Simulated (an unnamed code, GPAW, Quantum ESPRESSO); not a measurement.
# Bands by layer and vacuum level of monolayer Al5BiN4, part 4 of 5

Aim: the bands that angle-resolved photoemission would see on monolayer Al5BiN4, and the vacuum level. Spin–orbit coupling is left out of the bands unless a step names it.

unnamed code, Quantum ESPRESSO 7.5 and GPAW 26.7.0; DFT, PBEsol, plane-wave PAW, default files, scalar-relativistic (the session's first sound run).

So far, work function, upper face (eV): step 3 (relaxation) 4.07.

**4. Layer-resolved bands, DOS and potential (continued)**

Shapes are the site's partial DOS without matrix elements, which overweights lines from ligand s bands. Emission peaks, by row:

```csv
line,energy (eV),height (%)
Al K-beta,-15.05,100
Al K-beta,-6.85,85.03
Al K-beta,-3.9,98.75
"Al K-beta, E along x",-15.05,102.6
"Al K-beta, E along x",-6.8,89.68
"Al K-beta, E along x",-3.9,102.9
"Al K-beta, E along x",-1.65,67.83
"Al K-beta, E along y",-15.05,102.6
"Al K-beta, E along y",-6.8,89.68
"Al K-beta, E along y",-3.9,102.9
"Al K-beta, E along y",-1.65,67.83
"Al K-beta, E along z",-15.05,94.73
"Al K-beta, E along z",-6.85,75.86
"Al K-beta, E along z",-3.95,90.47
"Al K-beta, E along z",-0.75,61.43
"Al L2,3",-15.35,37.32
"Al L2,3",-6.85,100
"Al L2,3",-4.95,49.73
"Al L2,3",-0.3,24.71
N K,-6.8,56.7
N K,-3.25,100
"N K, E along x",-6.8,58.41
"N K, E along x",-3.2,106.6
"N K, E along y",-6.8,58.41
"N K, E along y",-3.2,106.6
"N K, E along z",-6.8,53.28
"N K, E along z",-5.95,43.06
"N K, E along z",-3.95,79.52
"N K, E along z",-3.25,87.38
```

Recipe: projected DOS times atomic cross section and asymmetry factor (linear light, 0° from the polarisation), occupied states only, Fermi edge at 300 K, a Lorentzian width of 0.05 eV growing by 0.03 eV per eV of binding energy, and a resolution of 0.3 eV. Each atom is damped by exp[−depth/(λ cos θ)], θ = 0° from the normal, λ from the universal curve. Curves are cut 10 eV under the photon energy, above any shell that the free atom's threshold puts out of reach, or at the lower edge of the window: 11.2 eV at 21.2 eV, 24.9 eV at 60 eV, 24.9 eV at 600 eV, 24.9 eV at 1486.7 eV and 24.9 eV at 8047.8 eV. Matrix elements of the solid and inelastic losses aren't modelled, nor non-dipole terms, which matter above 3 keV.

Share of each shell in the spectrum's area (%), by photon energy:

```csv
shell,21.2 eV,60 eV,600 eV,1486.7 eV,8047.8 eV
Al 3s,1.1,3.3,9.4,4.4,2.4
Al 3p,0.2,4.1,4.0,0.7,0.1
N 2s,0.0,14.8,34.4,11.6,3.7
N 2p,93.7,59.2,7.6,0.9,0.0
Bi 6s,0.4,0.0,2.1,2.4,7.6
Bi 6p,4.6,0.2,1.6,2.5,7.0
Bi 5d,0.0,18.3,40.9,77.5,79.2
```

Regions along c: top from 17.0 to 24.5 Å, middle from 11.0 to 17.0 Å, bottom from 3.6 to 11.0 Å.

States with weight above 0.08 nearest the zero at K of the zone, within the window kept, -8.0 to 3.4 eV (levels that the program groups as degenerate share a row):

```csv
E (eV),"weight, total","weight, top","weight, middle","weight, bottom"
-3.96,1.00,0.19,0.50,0.31
-3.71,1.00,0.20,0.79,0.02
-3.69,1.00,0.03,0.84,0.13
-3.01,1.00,0.00,0.06,0.94
-2.85,1.00,0.00,0.08,0.92
-0.11,1.00,0.02,0.07,0.91
0.02,1.00,0.98,0.02,0.00
0.03,1.00,0.96,0.02,0.02
0.99,1.00,0.99,0.01,0.00
3.30,1.00,0.01,0.16,0.83
```

States with weight above 0.08 nearest the zero at Γ of the zone, within the window kept, -8.0 to 3.4 eV (levels that the program groups as degenerate share a row):

```csv
E (eV),"weight, total","weight, top","weight, middle","weight, bottom"
-4.64,1.00,0.37,0.38,0.25
-3.41,1.00,0.40,0.22,0.38
-2.81,2.00,1.18,0.80,0.02
-2.69,2.00,0.45,1.22,0.33
-2.59,1.00,0.20,0.51,0.29
-2.52,2.00,0.32,1.22,0.46
-2.36,2.00,0.08,1.67,0.24
1.34,1.00,0.71,0.19,0.10
1.80,1.00,0.19,0.21,0.59
3.09,1.00,0.23,0.55,0.18
```

States with weight above 0.08 nearest the zero at M of the zone, within the window kept, -8.0 to 3.4 eV (levels that the program groups as degenerate share a row):

```csv
E (eV),"weight, total","weight, top","weight, middle","weight, bottom"
-4.03,1.00,0.29,0.68,0.04
-3.75,1.00,0.37,0.46,0.17
-3.34,1.00,0.14,0.76,0.11
-3.34,1.00,0.28,0.51,0.21
-2.93,1.00,0.09,0.81,0.10
-1.48,1.00,0.96,0.04,0.00
-0.78,1.00,0.02,0.10,0.88
-0.56,1.00,0.95,0.03,0.02
1.43,1.00,0.12,0.64,0.24
2.44,1.00,0.30,0.33,0.37
```

The largest force component on a free atom is 0.119 eV/Å. The relaxation held a dispersion term that this run leaves out, so the two needn't agree; the term doesn't enter the levels. The work function differs by 0.07 eV from that of the relaxation's coarser mesh, a measure of the mesh error. At the Fermi level the DOS is 0.88 states/eV a cell, and on the broadened curves Al 3p holds 44 % of the total there.

**5. Quantum ESPRESSO: self-consistent run**

This step: DFT, PBEsol, plane waves, norm-conserving PseudoDojo pseudopotentials, scalar-relativistic (Quantum ESPRESSO 7.5).

The main run's cell is run in Quantum ESPRESSO, with other potentials, to see which digits hang on the program.

scf.in

```
&control
  calculation = 'scf'
  prefix = 'pes'
  outdir = './tmp'
  pseudo_dir = './pp'
  tprnfor = .true.
  tefield = .true.
  dipfield = .true.
/
&system
  ibrav = 0
  nat = 10
  ntyp = 3
  ecutwfc = 84.0
  ecutrho = 336.0
  occupations = 'smearing'
  nbnd = 35
  smearing = 'fd'
  degauss = 0.00367
  edir = 3
  emaxpos = 0.98
  eopreg = 0.04
  eamp = 0.0
/
&electrons
  conv_thr = 1e-08
  mixing_beta = 0.3
  electron_maxstep = 120
  mixing_mode = 'local-TF'
/
ATOMIC_SPECIES
Al 26.9815 Al.upf
N 14.0070 N.upf
Bi 208.9804 Bi.upf
CELL_PARAMETERS angstrom
 3.095301904 -0.000000000 -0.000000000
 -1.547650952 2.680610081 -0.000000000
 -0.000000000 -0.000000000 28.019014342
ATOMIC_POSITIONS crystal
Al 0.666666667 0.333333333 0.729981137
N 0.666666667 0.333333333 0.661906377
Al 0.333333333 0.666666667 0.640286069
N 0.333333333 0.666666667 0.572802990
Al -0.000000000 0.000000000 0.550745107
N 0.000000000 -0.000000000 0.483305930
Al 0.666666667 0.333333333 0.461281612
N 0.666666667 0.333333333 0.393848928
Al 0.333333333 0.666666667 0.371422131
Bi 0.333333333 0.666666667 0.272102536
K_POINTS automatic
18 18 1 0 0 0
```

Run with:

```sh
$ OMP_NUM_THREADS=1 mpirun -n 4 pw.x -nk 4 -in scf.in > scf.out
```

Numbers of over 12 decimals in the logs are rounded to 6 here.

The program printed:

```text
Program PWSCF v.7.5 starts

     This program is part of the open-source Quantum ESPRESSO suite
     for quantum simulation of materials; please cite
         "P. Giannozzi et al., J. Phys.:Condens. Matter 21 395502 (2009);
         "P. Giannozzi et al., J. Phys.:Condens. Matter 29 465901 (2017);
         "P. Giannozzi et al., J. Chem. Phys. 152 154105 (2020);
          URL
     in publications or presentations arising from this work. More details at

     Parallel version (MPI & OpenMP), running on       4 processor cores
     Number of MPI processes:                 4
     Threads/MPI process:                     1

     MPI processes distributed on     1 nodes
     212694 MiB available memory on the printing compute node when the environment starts

     Current dimensions of program PWSCF are:
     Max number of different atomic species (ntypx) = 10
     Max number of k-points (npk) =  40000
     Max angular momentum in pseudopotentials (lmaxx) =  4
     Presently no symmetry can be used with electric field

     K-points division:     npool     =       4
     Subspace diagonalization in iterative solution of the eigenvalue problem:
     a serial algorithm will be used

     G-vector sticks info
     --------------------
     sticks:   dense  smooth     PW     G-vecs:    dense   smooth      PW
     Sum         793     793    253               162945   162945   28613

     Using Slab Decomposition

     bravais-lattice index     =            0
     lattice parameter (alat)  =       5.8493  a.u.
     unit-cell volume          =    1568.8670 (a.u.)^3
     number of atoms/cell      =           10
     number of atomic types    =            3
     number of electrons       =        50.00
     number of Kohn-Sham states=           35
     kinetic-energy cutoff     =      84.0000  Ry
     charge density cutoff     =     336.0000  Ry
     scf convergence threshold =      1.0E-08
     mixing beta               =       0.3000
     number of iterations used =            8  local-TF  mixing
     Exchange-correlation= PBESOL
                           (   1   4  10   8   0   0   0)

     celldm(1)=   5.849273  celldm(2)=   0.000000  celldm(3)=   0.000000
     celldm(4)=   0.000000  celldm(5)=   0.000000  celldm(6)=   0.000000

     crystal axes: (cart. coord. in units of alat)
               a(1) = (   1.000000  -0.000000  -0.000000 )
               a(2) = (  -0.500000   0.866025  -0.000000 )
               a(3) = (  -0.000000  -0.000000   9.052110 )

     reciprocal axes: (cart. coord. in units 2 pi/alat)
               b(1) = (  1.000000  0.577350  0.000000 )
               b(2) = (  0.000000  1.154701  0.000000 )
               b(3) = (  0.000000  0.000000  0.110471 )

     PseudoPot. # 1 for Al read from file:
     ./pp/Al.upf
     Pseudo is Norm-conserving + core correction, Zval =  3.0
[...]
negative rho (up, down):  1.309E-05 0.000E+00

     Adding external electric field

     Computed dipole along edir(3) :
        Dipole                0.0499 Ry au,          0.1267 Debye
        Dipole field          0.0004 Ry au,

        Potential amp.       -0.0406 Ry
        Total length         50.8303 bohr

     Starting wfcs are   45 randomized atomic wfcs

     Self-consistent Calculation

     iteration #  1     ecut=    84.00 Ry     beta= 0.30
     Davidson diagonalization with overlap
     ethr =  1.00E-02,  avg # of iterations =  3.9

     Adding external electric field

     Computed dipole along edir(3) :
        Dipole                0.0511 Ry au,          0.1300 Debye
        Dipole field          0.0004 Ry au,

        Potential amp.       -0.0416 Ry
        Total length         50.8303 bohr

     total energy              =    -270.72467228 Ry
     estimated scf accuracy    <       4.24491301 Ry

     iteration #  2     ecut=    84.00 Ry     beta= 0.30
     Davidson diagonalization with overlap
     ethr =  8.49E-03,  avg # of iterations =  1.0

     Adding external electric field

     Computed dipole along edir(3) :
        Dipole                0.0542 Ry au,          0.1376 Debye
        Dipole field          0.0004 Ry au,

        Potential amp.       -0.0441 Ry
        Total length         50.8303 bohr

     total energy              =    -270.25942147 Ry
     estimated scf accuracy    <       2.25182904 Ry

     iteration #  3     ecut=    84.00 Ry     beta= 0.30
     Davidson diagonalization with overlap
     ethr =  4.50E-03,  avg # of iterations =  2.0

[...]
total energy              =    -270.51741434 Ry
     estimated scf accuracy    <       0.60973530 Ry

[...]
negative rho (up, down):  7.440E-06 0.000E+00

[...]
negative rho (up, down):  2.401E-05 0.000E+00

[...]
negative rho (up, down):  3.949E-05 0.000E+00

[...]
negative rho (up, down):  3.419E-05 0.000E+00

[...]
ethr =  5.15E-09,  avg # of iterations =  2.9

     Adding external electric field

     Computed dipole along edir(3) :
        Dipole                0.0360 Ry au,          0.0914 Debye
        Dipole field          0.0003 Ry au,

        Potential amp.       -0.0293 Ry
        Total length         50.8303 bohr

     total energy              =    -270.48966626 Ry
     estimated scf accuracy    <       0.00000031 Ry

     iteration # 24     ecut=    84.00 Ry     beta= 0.30
     Davidson diagonalization with overlap
     ethr =  6.20E-10,  avg # of iterations =  2.0

     Adding external electric field

     Computed dipole along edir(3) :
        Dipole                0.0359 Ry au,          0.0913 Debye
        Dipole field          0.0003 Ry au,

        Potential amp.       -0.0293 Ry
        Total length         50.8303 bohr

     total energy              =    -270.48966633 Ry
     estimated scf accuracy    <       0.00000009 Ry

     iteration # 25     ecut=    84.00 Ry     beta= 0.30
     Davidson diagonalization with overlap
```

Hardware: 4 MPI ranks of Arm Neoverse V2, shared host.

Residual by cycle:

cycle, log10 residual and a bar from the least value:
```
        1        1.8 ##############################
        3        0.9 ###########################
        5       -0.1 #######################
        7       -0.5 #####################
        9       -0.7 ####################
       11       -0.9 ###################
       14       -2.2 ##############
       16       -2.5 #############
       18       -3.1 ###########
       20       -4.0 #######
       22       -4.1 #######
       24       -5.9
```

The run was cut off at its time limit.

After 24 cycles the residual stands at 1.2e-6.

[end of part 4 of 5]

[Logs are printed without paths, hosts, clocks, repeated set-up lines and the standing remarks that a program may print on its own settings, such as how far it seeks lower states.]

[Hosts, paths, dates, database ids (printed as entryN), source tags and the programs' standing remarks are cut or masked in the printed files.]

[Maps of the electrostatic potential energy from the unnamed code leave out the sawtooth potential of an applied field or a dipole correction, so their vacuum need not be flat; work functions include it.]
